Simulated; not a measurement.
**ThTeO: band edges against volume**

Aim: follow the gap, extrema and masses of ThTeO with volume.

Program: an electronic-structure code. Level of theory: DFT PBEsol, scalar-relativistic, plane waves, PAW. Results are calculated unless marked as measured.

### 1. The structure

It takes space group P4/nmm (No. 129, tetragonal). The conventional cell has a = 4.128 Å, b = 4.128 Å, c = 7.558 Å, α = 90.00°, β = 90.00°, γ = 90.00°. Nearest to Th lie 4 O at 2.43 Å and 6 Te at 3.27 to 4.05 Å and 4 Th at 3.90 Å. Nearest to Te lie 6 Th at 3.27 to 4.05 Å and 4 Te at 3.56 Å. O has 4 Th at 2.43 Å nearest. Farther neighbours and most contacts between anions are not listed.

Coordinates:

```cif
data_structure
_symmetry_space_group_name_H-M 'P4/nmm:1'
_symmetry_Int_Tables_number 129
_cell_length_a 4.1280
_cell_length_b 4.1280
_cell_length_c 7.5580
_cell_angle_alpha 90.000
_cell_angle_beta 90.000
_cell_angle_gamma 90.000
_cell_volume 128.79
loop_
_atom_site_label
_atom_site_type_symbol
_atom_site_symmetry_multiplicity
_atom_site_Wyckoff_symbol
_atom_site_fract_x
_atom_site_fract_y
_atom_site_fract_z
_atom_site_occupancy
Th1 Th 2 c 0.50000 0.00000 0.17081 1
Te1 Te 2 c 0.50000 0.00000 0.63480 1
O1 O 2 a 0.00000 0.00000 0.00000 1
```

### 2. Run at the given cell

The cell keeps its given size, so that the results do not carry the functional's error in volume. The ions relax in it.

Contents of input.yaml:

```yaml
crystal:
  lattice:
    - [4.128, 0.0, 0.0]
    - [0.0, 4.128, 0.0]
    - [0.0, 0.0, 7.558]
  atoms:
    - { symbol: Th, position: [0.5, 0.0, 0.17081] }
    - { symbol: Th, position: [0.0, 0.5, 0.82919] }
    - { symbol: Te, position: [0.5, 0.0, 0.6348] }
    - { symbol: Te, position: [0.0, 0.5, 0.3652] }
    - { symbol: O, position: [0.0, 0.0, 0.0] }
    - { symbol: O, position: [0.5, 0.5, 0.0] }
kpoints:
  mp_grid: { grid: [10, 10, 6] }
hamiltonian:
  xc: pbesol
scf:
  occupations: { method: gaussian, width: 0.01 }
output:
  forces: true
  stress: true
  eigenvalues: true
  populations: true
relax:
  adjacent_minimum: "off"
  f_tol: 0.001
  max_steps: 60
```

Run with:

```
dft run input.yaml --threads 4 --pin off --max-ram 9216MiB --backend cpu --events-out ev --progress --plain --runs-dir out
```

Numbers of over 12 decimals in the logs are rounded to 6 here.

The log of the run:

```text
Warning: output.stress: scf.convergence.dr2_threshold = 1e-9 eV (the default of a walk held to its f_tol) is looser than the 6e-10 eV advised for a printed stress (1e-10 eV for each atom of the cell: 6). What an SCF threshold leaves in a stress goes as its square root, and in the free energy as the threshold itself, and one threshold admits the most on a small cell: [figures from the program's tests cut] Every solve  [...]
Th: projections on atomic orbitals take those of the free atom [Xe 4f14 5d10] 5f0 6s2 6p6 6d2 7s2, of charge +0.00 (hamiltonian.pseudopotentials.projection_atoms); the dataset's partial waves leave at most 9.8e-5 of an orbital's norm unspanned inside its sphere
Engine: dft, aarch64-unknown-linux-gnu
Pseudopotentials: kind: paw
Pseudopotential: Th, paw, valence charge 12, recommended cutoff 420 eV (normal), Th.paw
Pseudopotential: Te, paw, valence charge 16, recommended cutoff 420 eV (normal), Te.paw
Pseudopotential: O, paw, valence charge 6, recommended cutoff 420 eV (normal), O.paw
Functional definition: PBEsol
  exchange = pbesol_x
  correlation = pbesol_c
Crystal: 6 atoms, lattice volume = 128.791 Å³
Basis set: ecut = 420 eV, 2489 PW (Γ), exchange–correlation on 60×60×108 points (8 copies of the dense FFT grid, shifted against one another)
Bands: 41, of which v1, the nominal top of the filled ones, is band 34 counted from 1 (33 counted from 0)
Symmetry: 16 space group operations
Space group: P4/nmm (ITA 129), of the structure as read, at distance tolerance 5.1e-5 Å
k-points: 84 of 600
Non-local potential: Th, projectors of the file, l = 0: 3, l = 1: 2, l = 2: 2, l = 3: 3
Non-local potential: Te, projectors of the file, l = 0: 2, l = 1: 2, l = 2: 2, l = 3: 2
Non-local potential: O, projectors of the file, l = 0: 2, l = 1: 2, l = 2: 1
PAW form: soft (Blöchl's): semilocal exchange-correlation on the pseudo side does not see the compensation charge
PAW frozen core: Th, regenerated for the run's functional, and the local potential with it (the file was generated under x = pbe(κ = 0.804, μ = 0.219515), c = pbe(β = 0.066725))
PAW frozen core: Te, regenerated for the run's functional, and the local potential with it (the file was generated under x = pbe(κ = 0.804, μ = 0.219515), c = pbe(β = 0.066725))
PAW frozen core: O, regenerated for the run's functional, and the local potential with it (the file was generated under x = pbe(κ = 0.804, μ = 0.219515), c = pbe(β = 0.066725))
PAW one-centre angular grid: Th, 590 points (default); XC on 64 Gauss nodes
PAW one-centre angular grid: Te, 590 points (default); XC on 64 Gauss nodes
PAW one-centre angular grid: O, 110 points (default); XC on 64 Gauss nodes
Initial density: superposition of atomic densities (neutral atoms: chi_scale 0, normalization atom), corrected by the library's trained network
Initial wavefunctions: pseudopotential atomic-orbital guess
Functional: x = pbesol(κ = 0.804, μ = 0.123457), c = pbesol(β = 0.046)
SCF iter   1: F=—  HF=-41047.892519 eV  |F-HF|=—  |Δ(HF+E_count)|=         —  Δρ=1.17e-2  dr2=1.43e-1  ethr=1.77e-3  ⟨swp⟩=7.1  Hψ=15029  notcnv=0
preconditioner: auto → Resta (q_TF=auto, 2.453 Å⁻¹)  ε∞=4.7  [insulator: Δε(μ)=0.055 eV  Ē_g=11.350 eV  σ=0.010 eV  W_gap=1.00  n_scr=36 (ndim 8)  ℏωp=21.7 eV  f_vac=0.000  D(μ)=0.00/eV (n_scr^D=0)  ε∞_Penn≈4.7]
SCF iter   2: F=—  HF=-41047.869365 eV  |F-HF|=—  |Δ(HF+E_count)|=   2.32e-2  Δρ=4.76e-3  dr2=2.14e-2  ethr=2.10e-4  ⟨swp⟩=3.5  Hψ=6774  notcnv=0  defer=178
SCF iter   3: F=—  HF=-41047.866815 eV  |F-HF|=—  |Δ(HF+E_count)|=   2.55e-3  Δρ=2.01e-3  dr2=2.42e-3  ethr=3.15e-5  ⟨swp⟩=3.3  Hψ=5476  notcnv=0  defer=178
SCF iter   4: F=—  HF=-41047.867793 eV  |F-HF|=—  |Δ(HF+E_count)|=   9.78e-4  Δρ=3.09e-4  dr2=7.62e-5  ethr=3.56e-6  ⟨swp⟩=3.3  Hψ=5686  notcnv=0  defer=178
SCF iter   5: F=—  HF=-41047.867790 eV  |F-HF|=—  |Δ(HF+E_count)|=   3.43e-6  Δρ=4.92e-5  dr2=3.80e-6  ethr=1.12e-7  ⟨swp⟩=2.9  Hψ=6172  notcnv=0  defer=178
SCF iter   6: F=—  HF=-41047.867791 eV  |F-HF|=—  |Δ(HF+E_count)|=   8.68e-7  Δρ=1.46e-5  dr2=2.74e-7  ethr=5.59e-9  ⟨swp⟩=2.9  Hψ=5958  notcnv=0  defer=178
SCF iter   7: F=-41047.867791 eV  HF=-41047.867791 eV  |F-HF|=9.26e-9  |Δ(HF+E_count)|=   1.19e-7  Δρ=2.70e-6  dr2=1.51e-8  ethr=1.47e-10  ⟨swp⟩=13.0  Hψ=16706  notcnv=0
SCF 1 converged in 7 iterations: F = -41047.867791 eV  dr2 = 1.51e-8
  greatest PAW one-centre occupation: 0.998 electrons in one spin orbital (limit 2), on the Te atom at site 3 (counted from 0), in its partial waves of l = 2
relax step   1: F+E_penalty+E_count = -41047.86779063 eV  Δ(F+E_penalty+E_count) = +0.000e0 eV  max|allowed force component| = 4.517e-1 eV/Å  Δτ_max = 0.0000 Å  (7 SCF iters, dr2 threshold 1.00e-7 eV, accepted)
Initial density: handed on by an earlier stage of this run
Initial wavefunctions: those handed on with the density
iter 1 solved again at ethr=1.26e-4 eV; its pass at ethr=3.10e-3 eV (dr2=8.54e-2 eV) is discarded
SCF iter   1: F=—  HF=-41047.830233 eV  |F-HF|=—  |Δ(HF+E_count)|=         —  Δρ=6.86e-3  dr2=9.09e-2  ethr=1.26e-4  ⟨swp⟩=2.2  Hψ=13829  notcnv=0  defer=174
preconditioner: auto → Resta (q_TF=auto, 2.453 Å⁻¹)  ε∞=4.9  [insulator: Δε(μ)=0.125 eV  Ē_g=10.482 eV  σ=0.010 eV  W_gap=1.00  n_scr=36 (ndim 8)  ℏωp=20.8 eV  f_vac=0.000  D(μ)=0.00/eV (n_scr^D=0)  ε∞_Penn≈4.9]
SCF iter   2: F=—  HF=-41047.815484 eV  |F-HF|=—  |Δ(HF+E_count)|=   1.47e-2  Δρ=2.91e-3  dr2=7.89e-3  ethr=1.26e-4  ⟨swp⟩=3.2  Hψ=4952  notcnv=0  defer=174
SCF iter   3: F=—  HF=-41047.814159 eV  |F-HF|=—  |Δ(HF+E_count)|=   1.32e-3  Δρ=1.42e-3  dr2=1.80e-3  ethr=1.16e-5  ⟨swp⟩=3.9  Hψ=6369  notcnv=0  defer=196
SCF iter   4: F=—  HF=-41047.813904 eV  |F-HF|=—  |Δ(HF+E_count)|=   2.55e-4  Δρ=3.99e-4  dr2=1.38e-4  ethr=2.65e-6  ⟨swp⟩=2.2  Hψ=5109  notcnv=0  defer=196
SCF iter   5: F=-41047.813902 eV  HF=-41047.813903 eV  |F-HF|=3.06e-7  |Δ(HF+E_count)|=   9.62e-7  Δρ=7.78e-5  dr2=8.06e-6  ethr=1.88e-8  ⟨swp⟩=13.0  Hψ=20657  notcnv=0
SCF 2 converged in 5 iterations: F = -41047.813902 eV  dr2 = 8.06e-6
relax step   2: F+E_penalty+E_count = -41047.81390231 eV  Δ(F+E_penalty+E_count) = +5.389e-2 eV  max|allowed force component| = 1.059e0 eV/Å  Δτ_max = 0.0795 Å  (5 SCF iters, dr2 threshold 1.28e-5 eV, rejected (line search))
SCF iter   1: F=—  HF=-41047.885542 eV  |F-HF|=—  |Δ(HF+E_count)|=         —  Δρ=4.56e-3  dr2=3.62e-2  ethr=6.51e-4  ⟨swp⟩=6.4  Hψ=9330  notcnv=0  defer=168
preconditioner: auto → Resta (q_TF=auto, 2.453 Å⁻¹)  ε∞=4.6  [insulator: Δε(μ)=0.135 eV  Ē_g=11.464 eV  σ=0.010 eV  W_gap=1.00  n_scr=36 (ndim 8)  ℏωp=21.7 eV  f_vac=0.000  D(μ)=0.00/eV (n_scr^D=0)  ε∞_Penn≈4.6]
SCF iter   2: F=—  HF=-41047.879860 eV  |F-HF|=—  |Δ(HF+E_count)|=   5.68e-3  Δρ=1.97e-3  dr2=3.42e-3  ethr=5.33e-5  ⟨swp⟩=3.5  Hψ=5983  notcnv=0  defer=190
SCF iter   3: F=—  HF=-41047.879308 eV  |F-HF|=—  |Δ(HF+E_count)|=   5.52e-4  Δρ=1.00e-3  dr2=8.76e-4  ethr=5.03e-6  ⟨swp⟩=3.7  Hψ=6062  notcnv=0  defer=190
SCF iter   4: F=—  HF=-41047.879186 eV  |F-HF|=—  |Δ(HF+E_count)|=   1.22e-4  Δρ=2.66e-4  dr2=5.89e-5  ethr=1.29e-6  ⟨swp⟩=2.0  Hψ=4777  notcnv=0  defer=190
SCF iter   5: F=—  HF=-41047.879156 eV  |F-HF|=—  |Δ(HF+E_count)|=   3.05e-5  Δρ=4.83e-5  dr2=2.98e-6  ethr=8.67e-8  ⟨swp⟩=2.0  Hψ=4488  notcnv=0  defer=190
SCF iter   6: F=—  HF=-41047.879157 eV  |F-HF|=—  |Δ(HF+E_count)|=   7.62e-7  Δρ=1.16e-5  dr2=1.57e-7  ethr=4.39e-9  ⟨swp⟩=2.3  Hψ=5116  notcnv=0  defer=190
SCF iter   7: F=-41047.879157 eV  HF=-41047.879157 eV  |F-HF|=5.68e-10  |Δ(HF+E_count)|=   3.04e-8  Δρ=1.71e-6  dr2=3.85e-9  ethr=1.47e-10  ⟨swp⟩=14.2  Hψ=17474  notcnv=0
SCF 3 converged in 7 iterations: F = -41047.879157 eV  dr2 = 3.85e-9
relax step   3: F+E_penalty+E_count = -41047.87915656 eV  Δ(F+E_penalty+E_count) = -1.137e-2 eV  max|allowed force component| = 1.586e-2 eV/Å  Δτ_max = 0.0260 Å  (7 SCF iters, dr2 threshold 1.00e-7 eV, accepted)
[...]
relax step   4: F+E_penalty+E_count = -41047.87918029 eV  Δ(F+E_penalty+E_count) = -2.373e-5 eV  max|allowed force component| = 1.955e-3 eV/Å  Δτ_max = 0.0010 Å  (5 SCF iters, dr2 threshold 1.57e-8 eV, accepted)
SCF iter   1: F=—  HF=-41047.879213 eV  |F-HF|=—  |Δ(HF+E_count)|=         —  Δρ=9.75e-6  dr2=3.11e-7  ethr=2.04e-9  ⟨swp⟩=2.4  Hψ=7101  notcnv=0
SCF iter   2: F=—  HF=-41047.879181 eV  |F-HF|=—  |Δ(HF+E_count)|=   3.19e-5  Δρ=5.26e-6  dr2=6.02e-8  ethr=4.57e-10  ⟨swp⟩=2.1  Hψ=4780  notcnv=0
SCF iter   3: F=—  HF=-41047.879181 eV  |F-HF|=—  |Δ(HF+E_count)|=   1.16e-8  Δρ=3.81e-6  dr2=1.85e-8  ethr=8.85e-11  ⟨swp⟩=2.0  Hψ=5103  notcnv=0
SCF iter   4: F=-41047.879181 eV  HF=-41047.879181 eV  |F-HF|=1.53e-10  |Δ(HF+E_count)|=   3.41e-9  Δρ=7.80e-7  dr2=7.48e-10  ethr=1.47e-12  ⟨swp⟩=5.9  Hψ=16789  notcnv=0
SCF 5 converged in 4 iterations: F = -41047.879181 eV  dr2 = 7.48e-10
relax step   5: F+E_penalty+E_count = -41047.87918084 eV  Δ(F+E_penalty+E_count) = -5.546e-7 eV  max|allowed force component| = 3.912e-4 eV/Å  Δτ_max = 0.0002 Å  (4 SCF iters, accepted)
SCF converged after 4 iterations
Free energy (F): -41047.879181 eV
Harris-Foulkes:  -41047.879181 eV  (|F-HF|=1.53e-10)
Internal energy: -41047.879181 eV  (E = F + TS)
E sigma→0 (E₀):  -41047.879181 eV
Fermi energy:    13.873384 eV
--- Per-component energies (eV) ---
  E_band       = -367.947720
  E_kinetic    = 1168.075555
  E_local      = -3354.757933  (includes V_loc(G=0)·N_el)
  E_nonlocal   = -198.400807
  E_hartree    = 1851.558187
  E_xc         = -1169.080444
  E_vxc        = -756.974398  (∫ρ·V_xc dr)
  E_paw        = -33222.838395  (= ΣΔE_a)
  E_vpaw       = -929.011262  (= ΣTr[D̂ρ^β])
  E_aug_tail   = 0.004497  (compensation charges beyond the density's cutoff)
  E_ewald      = -6123.534703
  E_core_change = 1.094863  (= ΣΔE_core)
  E_smearing   = -0.000000  (= −TS)
  E_closure    = -0.000000  (closes the sum)
  Σ components = -41047.879181   (vs F -41047.879181, Δ=0.00e0)
--- Forces (eV/Å), atoms counted from 1 ---
  atom   1  Th     0.00000000     0.00000000    -0.00039122
  atom   2  Th     0.00000000     0.00000000     0.00039122
  atom   3  Te     0.00000000     0.00000000     0.00028485
  atom   4  Te     0.00000000     0.00000000    -0.00028485
  atom   5  O      0.00000000     0.00000000     0.00000000
  atom   6  O      0.00000000     0.00000000     0.00000000
  max |Σ_I F_I| component: 1.08e-19 eV/Å
--- Stress (GPa, compression-positive) ---
       -2.264031       0.000000       0.000000
        0.000000      -2.264031       0.000000
        0.000000       0.000000      -1.662656
  P = ⅓ Tr σ = -2.0636 GPa (-20.636 kbar)
--- Band table (eV; the first three rows and the last of 84) ---
  k-point 0: bands = [... 30 lower, 11.6148, 13.1647, 13.8104, 13.8104, 13.9358, 14.9307, 15.1522, 15.2335, ... 3 higher]
  k-point 1: bands = [... 30 lower, 11.6729, 12.9497, 13.7073, 13.7073, 13.9958, 14.8684, 15.2267, 15.2338, ... 3 higher]
  k-point 2: bands = [... 30 lower, 11.8019, 12.4524, 13.4985, 13.4985, 14.1559, 14.7028, 15.2342, 15.4667, ... 3 higher]
  k-point 83: bands = [... 30 lower, 11.5946, 11.5946, 11.7932, 11.7932, 15.5280, 15.5280, 15.7316, 15.7316, ... 3 higher]
--- Relaxed structure (5 steps of the walk, 4 accepted, 0 SCFs on fresh bases) ---
  F+E_penalty+E_count = -41047.87918084 eV   max|allowed force component| = 3.912e-4 eV/Å
  atoms:
    - { symbol: Th, position: [0.5, 0, 0.167451] }
    - { symbol: Th, position: [0, 0.5, 0.832549] }
    - { symbol: Te, position: [0.5, 0, 0.634931] }
    - { symbol: Te, position: [0, 0.5, 0.365069] }
    - { symbol: O, position: [0, 0, 0] }
    - { symbol: O, position: [0.5, 0.5, 0] }
--- Löwdin populations: 6 sites ---
  site symbol       q [e]
     0     Th     11.3833
     1     Th     11.3833
     2     Te     16.0677
     3     Te     16.0677
     4      O      6.4685
     5      O      6.4685
  spilling = 0.002368 (of n_electrons = 68.000000)
```

The job ended after 31 s (4 threads of Arm Neoverse V2, shared host; peak memory 0.72 GiB).

Step by step:

```
step  energy less that of the first step (eV)  largest force component (eV/Å)
   1                                   0.0000                          0.4517
   2                                   0.0539                          1.0593
   3                                  -0.0114                          0.0159
   4                                  -0.0114                          0.0020
   5                                  -0.0114                          0.0004
```

Relaxation step 2 was tried and not accepted.

The run keeps the 16 symmetry operations that it works with, so distortions that break them were not tested.

The atoms that moved most (Å):

```
atom     dx     dy      dz  length
 Th1  0.000  0.000  -0.025   0.025
 Th2  0.000  0.000   0.025   0.025
```

Final coordinates:

```xyz
6
Lattice="4.1280 0.0000 0.0000 0.0000 4.1280 0.0000 0.0000 0.0000 7.5580" Properties=species:S:1:pos:R:3 pbc="T T T"
Th    2.0640    0.0000    1.2656
Th    0.0000    2.0640    6.2924
Te    2.0640    0.0000    4.7988
Te    0.0000    2.0640    2.7592
O     0.0000    0.0000    0.0000
O     2.0640    2.0640    0.0000
```

This step gave:

| Item | Value |
| --- | --- |
| free energy | -41047.8792 eV |
| pressure | -2.064 GPa |
| energy per atom | -6841.3132 eV |
| volume per atom | 21.47 Å³/atom |
| VBM k | 0, 0, 0 |
| CBM k | 0, 0, 0 |
| gap on the ground-state mesh | 0.1254 eV |
| direct gap on the ground-state mesh | 0.1254 eV |

The relaxation ends 1.9 meV an atom lower, with a largest force component of 3.9e-4 eV/Å.

### 3. Curvature at the band edges

Central differences along 13 directions give the curvature at each extremum. Two step lengths are used, which the caption names.

Contents of input.yaml:

```yaml
crystal:
  lattice:
    - [4.128, 0.0, 0.0]
    - [0.0, 4.128, 0.0]
    - [0.0, 0.0, 7.558]
  atoms:
    - { symbol: Th, position: [0.5, 0.0, 0.1674513224] }
    - { symbol: Th, position: [0.0, 0.5, 0.8325486776] }
    - { symbol: Te, position: [0.5, 0.0, 0.6349312963] }
    - { symbol: Te, position: [0.0, 0.5, 0.3650687037] }
    - { symbol: O, position: [0.0, 0.0, 0.0] }
    - { symbol: O, position: [0.5, 0.5, 0.0] }
kpoints:
  mp_grid: { grid: [10, 10, 6] }
hamiltonian:
  xc: pbesol
scf:
  occupations: { method: gaussian, width: 0.01 }
  n_extra_bands: 12
output:
  eigenvalues: true
  eigenstates:
    kpoints:
      - [0.0, 0.0, 0.0]
      - [0.005255933, 0.0, 0.0]
      - [0.0, 0.005255933, 0.0]
      - [0.0, 0.0, 0.009623144]
      - [0.003716506, 0.003716506, 0.0]
      - [0.003716506, -0.003716506, 0.0]
      - [0.003716506, 0.0, 0.006804591]
      - [0.003716506, 0.0, -0.006804591]
      [... 98 more points cut here ...]
checkpoint:
  read: start.run
  write: ck
  compress: false
  write_wavefunctions: false
  write_every: 100000
```

The log of the run:

```text
Warning: checkpoint.read: basis.xc_grid differs: saved 2, current 1 (points along each axis for each point of the dense box; where the key is left out runs that use forces, runs that use the stress, dielectric runs by a finite field, finite-displacement phonons, runs of phonons.displacement_patterns under a GGA or a meta-GGA, phonons by method: dfpt, dielectric runs by the response, runs on support functions, runs on [...]
[...]
Crystal: 6 atoms, lattice volume = 128.791 Å³
Basis set: ecut = 420 eV, 2489 PW (Γ)
Bands: 46, of which v1, the nominal top of the filled ones, is band 34 counted from 1 (33 counted from 0)
Symmetry: 16 space group operations
[...]
k-points: 84 of 600
[...]
SCF iter   1: F=—  HF=-41047.879182 eV  |F-HF|=—  |Δ(HF+E_count)|=         —  Δρ=8.49e-7  dr2=7.11e-10  ethr=5.72e-8  ⟨swp⟩=4.1  Hψ=29091  notcnv=0
eigensolver tolerance schedule: the retry pair's looser diagonalisation over-reported the residual by 54769.20 of it (diagonalisation noise at an unbounded share of the residual, at the tolerance the schedule requests for it); recorded, not acted on — ethr = c·dr2/N_el stays at c = 1.0e-1
[...]
SCF iter   2: F=-41047.879182 eV  HF=-41047.879182 eV  |F-HF|=6.48e-10  |Δ(HF+E_count)|=   1.27e-9  Δρ=9.30e-7  dr2=9.79e-10  ethr=1.04e-12  ⟨swp⟩=7.7  Hψ=16289  notcnv=0
SCF 1 converged in 2 iterations: F = -41047.879182 eV  dr2 = 9.79e-10
[...]
NSCF: frozen V_eff on 106 k-points
SCF converged after 2 iterations
Free energy (F): -41047.879182 eV
[...]
Internal energy: -41047.879182 eV  (E = F + TS)
E sigma→0 (E₀):  -41047.879182 eV
Fermi energy:    13.873386 eV
[...]
--- Band table (eV; the first three rows and the last of 84) ---
  k-point 0: bands = [... 30 lower, 11.6148, 13.1647, 13.8104, 13.8104, 13.9358, 14.9307, 15.1522, 15.2335, ... 8 higher]
  k-point 1: bands = [... 30 lower, 11.6729, 12.9497, 13.7073, 13.7073, 13.9958, 14.8684, 15.2267, 15.2338, ... 8 higher]
  k-point 2: bands = [... 30 lower, 11.8019, 12.4524, 13.4985, 13.4985, 14.1559, 14.7028, 15.2342, 15.4667, ... 8 higher]
  k-point 83: bands = [... 30 lower, 11.5946, 11.5946, 11.7932, 11.7932, 15.5280, 15.5280, 15.7316, 15.7316, ... 8 higher]
```

It took 9.6 s on 4 threads; peak memory 0.69 GiB; 37 s of CPU time.

Numbers from this step:

- gap: 0.1254 eV
- least direct gap at the extrema: 0.1254 eV

Principal masses from central differences at 0.008 and 0.03 1/Å; none where several bands meet, where no mass tensor could be fitted or where the gap at the point is too small for a parabola. Band extrema:

```
      band  point  k1  k2  k3  valleys in the zone  degeneracy  E - E_VBM (eV)  direct gap there (eV)  m1 (m_e)  m2 (m_e)  m3 (m_e)  DOS mass of one valley (m_e)  conductivity mass (m_e)  non-parabolicity (1/eV)
conduction      Γ   0   0   0                    1           1          0.1254                 0.1254     0.323     0.323      1.19                         0.498                    0.426                        -
   valence      Γ   0   0   0                    1           2               0                 0.1254         -         -         -                             -                        -                        -
```

Cartesian directions of the cell. Directional masses, by row:

```
      band  point  branch from the edge  offset from the edge (eV)  m along 100 (m_e)  m along 010 (m_e)  m along 001 (m_e)  m along 110 (m_e)  m along 101 (m_e)  m along 011 (m_e)  m along 111 (m_e)
conduction      Γ                     1                          0              0.323              0.323               1.19              0.323              0.507              0.507              0.426
   valence      Γ                     1                          0              0.485              0.485              0.647              0.316              0.553              0.553               0.38
   valence      Γ                     2                          0              0.137              0.137              0.647              0.162              0.226              0.226              0.215
```

The band alignment (eV, zero at the valence-band maximum):

```
              energy (eV)
conduction Γ         0.12
   valence Γ         0.00
   valence Γ         0.00
```

The refined gap is 0.125 eV, within a few meV of the value on the ground-state mesh. Spin–orbit coupling is left out, and with these heavy atoms it can move the edges and change the masses.

(Part 1 of 3 ends here.)

[Launcher and loader lines and one remark on files are left out of these logs.]

[Logs are printed without paths, hosts, clocks, repeated set-up lines and the standing remarks that a program may print on its own settings, such as how far it seeks lower states.]

[Hosts, paths, dates, database ids (printed as entryN), source tags and the programs' standing remarks are cut or masked in the printed files.]
